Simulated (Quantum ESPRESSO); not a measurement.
# TbO2: a ladder in the functional, part 2 of 3

How much do the magnetic results of TbO2 hang on the functional?

Quantum ESPRESSO 7.5; LDA; plane waves with SSSP 1.3 efficiency PBE potentials, no spin-orbit coupling (settings of the first rung).

So far: The structure; Rung 1, start ferro +; Rung 1, start antiferro q=(0,0,1/2) +-; Rung 2, start ferro +.

## (5) Rung 2, start antiferro q=(0,0,1/2) +-

Level of this step: PBEsol; plane waves with SSSP 1.3 efficiency PBE potentials, no spin-orbit coupling (Quantum ESPRESSO).

pw.py reads:

```python
from ase import Atoms
from ase.calculators.espresso import Espresso, EspressoProfile

atoms = Atoms(['Tb', 'Tb', 'O', 'O', 'O', 'O'],
    cell=[[0.0, 2.61, 2.61],
         [2.61, 0.0, 2.61],
         [5.22, 5.22, 0.0]],
    scaled_positions=[[0.0, 0.0, 0.0],
         [0.0, 0.0, 0.5],
         [0.25, 0.25, 0.125],
         [0.25, 0.25, 0.625],
         [0.75, 0.75, 0.375],
         [0.75, 0.75, 0.875]],
    pbc=True,
    magmoms=[6.0, -6.0, 0.0, 0.0, 0.0, 0.0])
input_data = {
    'control': {'calculation': 'scf', 'prefix': 'pwscf', 'outdir': './tmp', 'disk_io': 'nowf', 'tprnfor': True, 'tstress': True},
    'system': {'ecutwfc': 55.0, 'ecutrho': 440.0, 'nbnd': 39, 'input_dft': 'pbesol', 'occupations': 'smearing', 'smearing': 'mp', 'degauss': 0.00999582, 'nspin': 2},
    'electrons': {'conv_thr': 1.2e-08, 'electron_maxstep': 150, 'mixing_beta': 0.3},
}
atoms.calc = Espresso(
    profile=EspressoProfile(command='mpirun -n 2 pw.x -nk 2', pseudo_dir='pseudo'),
    pseudopotentials={'O': 'O.pbe-n-kjpaw_psl.0.1.UPF', 'Tb': 'Tb.paw.z_19.atompaw.wentzcovitch.v1.2.upf'},
    input_data=input_data,
    kpts=(8, 8, 4),
    koffset=(0, 0, 0))
atoms.get_potential_energy()
energy = atoms.calc.results['free_energy']
print(f'free energy: {energy:.6f} eV')
print('site moments (muB):', atoms.get_magnetic_moments().round(3))
```

Command:

```sh
$ OMP_NUM_THREADS=1 python3 pw.py > pw.log
```

The log of the run:

```text
     [... lines left out ...]
free energy: -21871.591327 eV
site moments (muB): [ 6.216 -6.216  0.125 -0.125 -0.125  0.125]
--- espresso.pwo ---
Program PWSCF v.7.5 starts
     [... lines left out ...]
     number of atoms/cell      =            6
     [... lines left out ...]
     number of electrons       =        62.00
     number of Kohn-Sham states=           39
     kinetic-energy cutoff     =      55.0000  Ry
     charge density cutoff     =     440.0000  Ry
     scf convergence threshold =      1.2E-08
     [... lines left out ...]
     12 Sym. Ops., with inversion, found
     [... lines left out ...]
     number of k points=    35  Methfessel-Paxton smearing, width (Ry)=  0.0100
     [... lines left out ...]
     iteration # 29     ecut=    55.00 Ry     beta= 0.30
     [... lines left out ...]
     Magnetic moment per site  (integrated on atomic sphere of radius R)
     atom   1 (R=0.253)  charge= 14.6840  magn=  6.2162
     atom   2 (R=0.253)  charge= 14.6840  magn= -6.2162
     atom   3 (R=0.253)  charge=  6.0479  magn=  0.1253
     atom   4 (R=0.253)  charge=  6.0479  magn= -0.1253
     atom   5 (R=0.253)  charge=  6.0479  magn= -0.1253
     atom   6 (R=0.253)  charge=  6.0479  magn=  0.1253
     [... lines left out ...]
     the Fermi energy is    12.7795 ev
!    total energy              =   -1607.53245294 Ry
     [... lines left out ...]
     estimated scf accuracy    <          8.1E-09 Ry
     smearing contrib. (-TS)   =       0.00000393 Ry
     [... lines left out ...]
     total magnetization       =    -0.00 Bohr mag/cell
     absolute magnetization    =    13.10 Bohr mag/cell
     convergence has been achieved in  29 iterations
     [... lines left out ...]
     Total force =     0.002391     Total SCF correction =     0.000166
     [... lines left out ...]
          total   stress  (Ry/bohr**3)                   (kbar)     P=       50.41
     [... lines left out ...]
```

It took 5.2 min on 2 MPI ranks of Intel Xeon Platinum 8375C at 2.90GHz (Ice Lake), shared host; peak memory 1.1 GiB.

Read from the output:

| Property | Result |
| --- | --- |
| magnetization | 0 μB |
| final state | antiferromagnetic |
| largest moment | 6.216 μB |

## (6) Rung 3, start ferro +

pw.py reads:

```python
from ase import Atoms
from ase.calculators.espresso import Espresso, EspressoProfile

atoms = Atoms(['Tb', 'O', 'O'],
    cell=[[0.0, 2.61, 2.61],
         [2.61, 0.0, 2.61],
         [2.61, 2.61, 0.0]],
    scaled_positions=[[0.0, 0.0, 0.0],
         [0.25, 0.25, 0.25],
         [0.75, 0.75, 0.75]],
    pbc=True,
    magmoms=[6.0, 0.0, 0.0])
input_data = {
    'control': {'calculation': 'scf', 'prefix': 'pwscf', 'outdir': './tmp', 'disk_io': 'nowf', 'tprnfor': True, 'tstress': True},
    'system': {'ecutwfc': 55.0, 'ecutrho': 440.0, 'nbnd': 23, 'occupations': 'smearing', 'smearing': 'mp', 'degauss': 0.00999582, 'nspin': 2},
    'electrons': {'conv_thr': 6e-09, 'electron_maxstep': 150, 'mixing_beta': 0.3},
}
atoms.calc = Espresso(
    profile=EspressoProfile(command='mpirun -n 2 pw.x -nk 2', pseudo_dir='pseudo'),
    pseudopotentials={'O': 'O.pbe-n-kjpaw_psl.0.1.UPF', 'Tb': 'Tb.paw.z_19.atompaw.wentzcovitch.v1.2.upf'},
    input_data=input_data,
    kpts=(8, 8, 8),
    koffset=(0, 0, 0))
atoms.get_potential_energy()
energy = atoms.calc.results['free_energy']
print(f'free energy: {energy:.6f} eV')
print('site moments (muB):', atoms.get_magnetic_moments().round(3))
```

Command:

```sh
$ OMP_NUM_THREADS=1 python3 pw.py > pw.log
```

The log of the run:

```text
     [... lines left out ...]
free energy: -11054.640687 eV
site moments (muB): [6.24 0.33 0.33]
--- espresso.pwo ---
Program PWSCF v.7.5 starts
     [... lines left out ...]
     number of atoms/cell      =            3
     [... lines left out ...]
     number of electrons       =        31.00
     number of Kohn-Sham states=           23
     kinetic-energy cutoff     =      55.0000  Ry
     charge density cutoff     =     440.0000  Ry
     scf convergence threshold =      6.0E-09
     [... lines left out ...]
     48 Sym. Ops., with inversion, found
     [... lines left out ...]
     number of k points=    29  Methfessel-Paxton smearing, width (Ry)=  0.0100
     [... lines left out ...]
     Minimization algorithm failed to find Fermi energy: reverting to bisection
     [... lines left out ...]
     Minimization algorithm failed to find Fermi energy: reverting to bisection
     [... lines left out ...]
     iteration # 30     ecut=    55.00 Ry     beta= 0.30
     [... lines left out ...]
     Magnetic moment per site  (integrated on atomic sphere of radius R)
     atom   1 (R=0.253)  charge= 14.6870  magn=  6.2404
     atom   2 (R=0.253)  charge=  6.0719  magn=  0.3295
     atom   3 (R=0.253)  charge=  6.0719  magn=  0.3295
     [... lines left out ...]
     the Fermi energy is    12.9798 ev
     [... lines left out ...]
!    total energy              =    -812.50117534 Ry
     [... lines left out ...]
     estimated scf accuracy    <          7.9E-10 Ry
     smearing contrib. (-TS)   =       0.00009497 Ry
     [... lines left out ...]
     total magnetization       =     7.00 Bohr mag/cell
     absolute magnetization    =     7.00 Bohr mag/cell
     convergence has been achieved in  30 iterations
     [... lines left out ...]
     Total force =     0.000000     Total SCF correction =     0.000000
     [... lines left out ...]
          total   stress  (Ry/bohr**3)                   (kbar)     P=      127.71
     [... lines left out ...]
```

Run time: 97 s. Hardware: 2 MPI ranks; peak memory 0.62 GiB; 3.2 min of CPU time.

This step gave:

| Property | Result |
| --- | --- |
| magnetization | 7 μB |
| final state | ferromagnetic |
| largest moment | 6.240 μB |

## (7) Rung 3, start antiferro q=(0,0,1/2) +-

pw.py reads:

```python
from ase import Atoms
from ase.calculators.espresso import Espresso, EspressoProfile

atoms = Atoms(['Tb', 'Tb', 'O', 'O', 'O', 'O'],
    cell=[[0.0, 2.61, 2.61],
         [2.61, 0.0, 2.61],
         [5.22, 5.22, 0.0]],
    scaled_positions=[[0.0, 0.0, 0.0],
         [0.0, 0.0, 0.5],
         [0.25, 0.25, 0.125],
         [0.25, 0.25, 0.625],
         [0.75, 0.75, 0.375],
         [0.75, 0.75, 0.875]],
    pbc=True,
    magmoms=[6.0, -6.0, 0.0, 0.0, 0.0, 0.0])
input_data = {
    'control': {'calculation': 'scf', 'prefix': 'pwscf', 'outdir': './tmp', 'disk_io': 'nowf', 'tprnfor': True, 'tstress': True},
    'system': {'ecutwfc': 55.0, 'ecutrho': 440.0, 'nbnd': 39, 'occupations': 'smearing', 'smearing': 'mp', 'degauss': 0.00999582, 'nspin': 2},
    'electrons': {'conv_thr': 1.2e-08, 'electron_maxstep': 150, 'mixing_beta': 0.3},
}
atoms.calc = Espresso(
    profile=EspressoProfile(command='mpirun -n 2 pw.x -nk 2', pseudo_dir='pseudo'),
    pseudopotentials={'O': 'O.pbe-n-kjpaw_psl.0.1.UPF', 'Tb': 'Tb.paw.z_19.atompaw.wentzcovitch.v1.2.upf'},
    input_data=input_data,
    kpts=(8, 8, 4),
    koffset=(0, 0, 0))
atoms.get_potential_energy()
energy = atoms.calc.results['free_energy']
print(f'free energy: {energy:.6f} eV')
print('site moments (muB):', atoms.get_magnetic_moments().round(3))
```

Command:

```sh
$ OMP_NUM_THREADS=1 python3 pw.py > pw.log
```

The log of the run:

```text
     [... lines left out ...]
free energy: -22109.169180 eV
site moments (muB): [ 6.214 -6.214  0.126 -0.126 -0.126  0.126]
--- espresso.pwo ---
Program PWSCF v.7.5 starts
     [... lines left out ...]
     number of atoms/cell      =            6
     [... lines left out ...]
     number of electrons       =        62.00
     number of Kohn-Sham states=           39
     kinetic-energy cutoff     =      55.0000  Ry
     charge density cutoff     =     440.0000  Ry
     scf convergence threshold =      1.2E-08
     [... lines left out ...]
     12 Sym. Ops., with inversion, found
     [... lines left out ...]
     number of k points=    35  Methfessel-Paxton smearing, width (Ry)=  0.0100
     [... lines left out ...]
     iteration # 25     ecut=    55.00 Ry     beta= 0.30
     [... lines left out ...]
     Magnetic moment per site  (integrated on atomic sphere of radius R)
     atom   1 (R=0.253)  charge= 14.6913  magn=  6.2139
     atom   2 (R=0.253)  charge= 14.6913  magn= -6.2139
     atom   3 (R=0.253)  charge=  6.0711  magn=  0.1261
     atom   4 (R=0.253)  charge=  6.0711  magn= -0.1261
     atom   5 (R=0.253)  charge=  6.0711  magn= -0.1261
     atom   6 (R=0.253)  charge=  6.0711  magn=  0.1261
     [... lines left out ...]
     the Fermi energy is    12.9274 ev
!    total energy              =   -1624.99410461 Ry
     [... lines left out ...]
     estimated scf accuracy    <          7.1E-09 Ry
     smearing contrib. (-TS)   =       0.00000339 Ry
     [... lines left out ...]
     total magnetization       =     0.00 Bohr mag/cell
     absolute magnetization    =    13.10 Bohr mag/cell
     convergence has been achieved in  25 iterations
     [... lines left out ...]
     Total force =     0.002550     Total SCF correction =     0.000025
     [... lines left out ...]
          total   stress  (Ry/bohr**3)                   (kbar)     P=      126.17
     [... lines left out ...]
```

Elapsed: 4.6 min, on 2 MPI ranks; peak memory 1.1 GiB; 9.2 min of CPU time.

Read from the output:

```
magnetization  : 0 μB
final state    : antiferromagnetic
largest moment : 6.214 μB
```

## (8) Rung 4, start ferro +

pw.py reads:

```python
from ase import Atoms
from ase.calculators.espresso import Espresso, EspressoProfile

atoms = Atoms(['Tb', 'O', 'O'],
    cell=[[0.0, 2.61, 2.61],
         [2.61, 0.0, 2.61],
         [2.61, 2.61, 0.0]],
    scaled_positions=[[0.0, 0.0, 0.0],
         [0.25, 0.25, 0.25],
         [0.75, 0.75, 0.75]],
    pbc=True,
    magmoms=[6.0, 0.0, 0.0])
input_data = {
    'control': {'calculation': 'scf', 'prefix': 'pwscf', 'outdir': './tmp', 'disk_io': 'nowf', 'tprnfor': True, 'tstress': True},
    'system': {'ecutwfc': 55.0, 'ecutrho': 440.0, 'nbnd': 23, 'input_dft': 'wc', 'occupations': 'smearing', 'smearing': 'mp', 'degauss': 0.00999582, 'nspin': 2},
    'electrons': {'conv_thr': 6e-09, 'electron_maxstep': 150, 'mixing_beta': 0.3},
}
atoms.calc = Espresso(
    profile=EspressoProfile(command='mpirun -n 2 pw.x -nk 2', pseudo_dir='pseudo'),
    pseudopotentials={'O': 'O.pbe-n-kjpaw_psl.0.1.UPF', 'Tb': 'Tb.paw.z_19.atompaw.wentzcovitch.v1.2.upf'},
    input_data=input_data,
    kpts=(8, 8, 8),
    koffset=(0, 0, 0))
atoms.get_potential_energy()
energy = atoms.calc.results['free_energy']
print(f'free energy: {energy:.6f} eV')
print('site moments (muB):', atoms.get_magnetic_moments().round(3))
```

Command:

```sh
$ OMP_NUM_THREADS=1 python3 pw.py > pw.log
```

The log of the run:

```text
     [... lines left out ...]
free energy: -11022.286087 eV
site moments (muB): [6.238 0.328 0.328]
--- espresso.pwo ---
Program PWSCF v.7.5 starts
     [... lines left out ...]
     number of atoms/cell      =            3
     [... lines left out ...]
     number of electrons       =        31.00
     number of Kohn-Sham states=           23
     kinetic-energy cutoff     =      55.0000  Ry
     charge density cutoff     =     440.0000  Ry
     scf convergence threshold =      6.0E-09
     [... lines left out ...]
     48 Sym. Ops., with inversion, found
     [... lines left out ...]
     number of k points=    29  Methfessel-Paxton smearing, width (Ry)=  0.0100
     [... lines left out ...]
     Minimization algorithm failed to find Fermi energy: reverting to bisection
     [... lines left out ...]
     iteration # 38     ecut=    55.00 Ry     beta= 0.30
     [... lines left out ...]
     Magnetic moment per site  (integrated on atomic sphere of radius R)
     atom   1 (R=0.253)  charge= 14.6803  magn=  6.2375
     atom   2 (R=0.253)  charge=  6.0530  magn=  0.3283
     atom   3 (R=0.253)  charge=  6.0530  magn=  0.3283
     [... lines left out ...]
     the Fermi energy is    12.7866 ev
     [... lines left out ...]
!    total energy              =    -810.12315595 Ry
     [... lines left out ...]
     estimated scf accuracy    <          2.5E-09 Ry
     smearing contrib. (-TS)   =       0.00010556 Ry
     [... lines left out ...]
     total magnetization       =     7.00 Bohr mag/cell
     absolute magnetization    =     7.00 Bohr mag/cell
     convergence has been achieved in  38 iterations
     [... lines left out ...]
     Total force =     0.000000     Total SCF correction =     0.000000
     [... lines left out ...]
          total   stress  (Ry/bohr**3)                   (kbar)     P=       55.97
     [... lines left out ...]
```

Wall time 2 min (2 MPI ranks); peak memory 0.63 GiB.

Read from the output:

```
magnetization  : 7 μB
final state    : ferromagnetic
largest moment : 6.238 μB
```

## (9) Rung 4, start antiferro q=(0,0,1/2) +-

pw.py reads:

```python
from ase import Atoms
from ase.calculators.espresso import Espresso, EspressoProfile

atoms = Atoms(['Tb', 'Tb', 'O', 'O', 'O', 'O'],
    cell=[[0.0, 2.61, 2.61],
         [2.61, 0.0, 2.61],
         [5.22, 5.22, 0.0]],
    scaled_positions=[[0.0, 0.0, 0.0],
         [0.0, 0.0, 0.5],
         [0.25, 0.25, 0.125],
         [0.25, 0.25, 0.625],
         [0.75, 0.75, 0.375],
         [0.75, 0.75, 0.875]],
    pbc=True,
    magmoms=[6.0, -6.0, 0.0, 0.0, 0.0, 0.0])
input_data = {
    'control': {'calculation': 'scf', 'prefix': 'pwscf', 'outdir': './tmp', 'disk_io': 'nowf', 'tprnfor': True, 'tstress': True},
    'system': {'ecutwfc': 55.0, 'ecutrho': 440.0, 'nbnd': 39, 'input_dft': 'wc', 'occupations': 'smearing', 'smearing': 'mp', 'degauss': 0.00999582, 'nspin': 2},
    'electrons': {'conv_thr': 1.2e-08, 'electron_maxstep': 150, 'mixing_beta': 0.3},
}
atoms.calc = Espresso(
    profile=EspressoProfile(command='mpirun -n 2 pw.x -nk 2', pseudo_dir='pseudo'),
    pseudopotentials={'O': 'O.pbe-n-kjpaw_psl.0.1.UPF', 'Tb': 'Tb.paw.z_19.atompaw.wentzcovitch.v1.2.upf'},
    input_data=input_data,
    kpts=(8, 8, 4),
    koffset=(0, 0, 0))
atoms.get_potential_energy()
energy = atoms.calc.results['free_energy']
print(f'free energy: {energy:.6f} eV')
print('site moments (muB):', atoms.get_magnetic_moments().round(3))
```

Command:

```sh
$ OMP_NUM_THREADS=1 python3 pw.py > pw.log
```

The log of the run:

```text
     [... lines left out ...]
free energy: -22044.420069 eV
site moments (muB): [ 6.21  -6.21   0.125 -0.125 -0.125  0.125]
--- espresso.pwo ---
Program PWSCF v.7.5 starts
     [... lines left out ...]
     number of atoms/cell      =            6
     [... lines left out ...]
     number of electrons       =        62.00
     number of Kohn-Sham states=           39
     kinetic-energy cutoff     =      55.0000  Ry
     charge density cutoff     =     440.0000  Ry
     scf convergence threshold =      1.2E-08
     [... lines left out ...]
     12 Sym. Ops., with inversion, found
     [... lines left out ...]
     number of k points=    35  Methfessel-Paxton smearing, width (Ry)=  0.0100
     [... lines left out ...]
     Minimization algorithm failed to find Fermi energy: reverting to bisection
     [... lines left out ...]
     Minimization algorithm failed to find Fermi energy: reverting to bisection
     [... lines left out ...]
     iteration # 23     ecut=    55.00 Ry     beta= 0.30
     [... lines left out ...]
     Magnetic moment per site  (integrated on atomic sphere of radius R)
     atom   1 (R=0.253)  charge= 14.6850  magn=  6.2104
     atom   2 (R=0.253)  charge= 14.6850  magn= -6.2104
     atom   3 (R=0.253)  charge=  6.0525  magn=  0.1250
     atom   4 (R=0.253)  charge=  6.0525  magn= -0.1250
     atom   5 (R=0.253)  charge=  6.0525  magn= -0.1250
     atom   6 (R=0.253)  charge=  6.0525  magn=  0.1250
     [... lines left out ...]
     the Fermi energy is    12.7367 ev
!    total energy              =   -1620.23513230 Ry
     [... lines left out ...]
     estimated scf accuracy    <          8.5E-09 Ry
     smearing contrib. (-TS)   =       0.00000430 Ry
     [... lines left out ...]
     total magnetization       =     0.00 Bohr mag/cell
     absolute magnetization    =    13.10 Bohr mag/cell
     convergence has been achieved in  23 iterations
     [... lines left out ...]
     Total force =     0.002493     Total SCF correction =     0.000143
     [... lines left out ...]
          total   stress  (Ry/bohr**3)                   (kbar)     P=       56.46
     [... lines left out ...]
```

Run time: 4.5 min. Hardware: 2 MPI ranks; peak memory 1.1 GiB.

Read from the output:

- magnetization: 0 μB
- final state: antiferromagnetic
- largest moment: 6.210 μB

## (10) Rung 5, start ferro +

pw.py reads:

```python
from ase import Atoms
from ase.calculators.espresso import Espresso, EspressoProfile

atoms = Atoms(['Tb', 'O', 'O'],
    cell=[[0.0, 2.61, 2.61],
         [2.61, 0.0, 2.61],
         [2.61, 2.61, 0.0]],
    scaled_positions=[[0.0, 0.0, 0.0],
         [0.25, 0.25, 0.25],
         [0.75, 0.75, 0.75]],
    pbc=True,
    magmoms=[6.0, 0.0, 0.0])
input_data = {
    'control': {'calculation': 'scf', 'prefix': 'pwscf', 'outdir': './tmp', 'disk_io': 'nowf', 'tprnfor': True, 'tstress': True},
    'system': {'ecutwfc': 55.0, 'ecutrho': 440.0, 'nbnd': 23, 'input_dft': 'revpbe', 'occupations': 'smearing', 'smearing': 'mp', 'degauss': 0.00999582, 'nspin': 2},
    'electrons': {'conv_thr': 6e-09, 'electron_maxstep': 150, 'mixing_beta': 0.3},
}
atoms.calc = Espresso(
    profile=EspressoProfile(command='mpirun -n 2 pw.x -nk 2', pseudo_dir='pseudo'),
    pseudopotentials={'O': 'O.pbe-n-kjpaw_psl.0.1.UPF', 'Tb': 'Tb.paw.z_19.atompaw.wentzcovitch.v1.2.upf'},
    input_data=input_data,
    kpts=(8, 8, 8),
    koffset=(0, 0, 0))
atoms.get_potential_energy()
energy = atoms.calc.results['free_energy']
print(f'free energy: {energy:.6f} eV')
print('site moments (muB):', atoms.get_magnetic_moments().round(3))
```

Command:

```sh
$ OMP_NUM_THREADS=1 python3 pw.py > pw.log
```

The log of the run:

```text
     [... lines left out ...]
free energy: -11064.890661 eV
site moments (muB): [6.24  0.333 0.333]
--- espresso.pwo ---
Program PWSCF v.7.5 starts
     [... lines left out ...]
     number of atoms/cell      =            3
     [... lines left out ...]
     number of electrons       =        31.00
     number of Kohn-Sham states=           23
     kinetic-energy cutoff     =      55.0000  Ry
     charge density cutoff     =     440.0000  Ry
     scf convergence threshold =      6.0E-09
     [... lines left out ...]
     48 Sym. Ops., with inversion, found
     [... lines left out ...]
     number of k points=    29  Methfessel-Paxton smearing, width (Ry)=  0.0100
     [... lines left out ...]
     iteration # 33     ecut=    55.00 Ry     beta= 0.30
     [... lines left out ...]
     Magnetic moment per site  (integrated on atomic sphere of radius R)
     atom   1 (R=0.253)  charge= 14.6932  magn=  6.2397
     atom   2 (R=0.253)  charge=  6.0808  magn=  0.3329
     atom   3 (R=0.253)  charge=  6.0808  magn=  0.3329
     [... lines left out ...]
     the Fermi energy is    13.0890 ev
     [... lines left out ...]
!    total energy              =    -813.25453462 Ry
     [... lines left out ...]
     estimated scf accuracy    <          4.8E-10 Ry
     smearing contrib. (-TS)   =       0.00008238 Ry
     [... lines left out ...]
     total magnetization       =     7.00 Bohr mag/cell
     absolute magnetization    =     7.00 Bohr mag/cell
     convergence has been achieved in  33 iterations
     [... lines left out ...]
     Total force =     0.000000     Total SCF correction =     0.000000
     [... lines left out ...]
          total   stress  (Ry/bohr**3)                   (kbar)     P=      162.87
     [... lines left out ...]
```

Elapsed: 1.8 min, on 2 MPI ranks; peak memory 0.63 GiB; 3.6 min of CPU time.

This step gave:

- magnetization: 7.001 μB
- final state: ferromagnetic
- largest moment: 6.240 μB

[end of part 2 of 3]

[Logs and program files are shortened in this print: banners, set-up blocks, solver, clock and traceback lines can be left out without a mark of their own.]

[Logs are printed without paths, hosts, clocks, repeated set-up lines and the standing remarks that a program may print on its own settings, such as how far it seeks lower states.]

[Hosts, paths, dates, database ids (printed as entryN), source tags and the programs' standing remarks are cut or masked in the printed files.]

[Where a cell is said to come from a database of computed structures, the database is the Materials Project.]
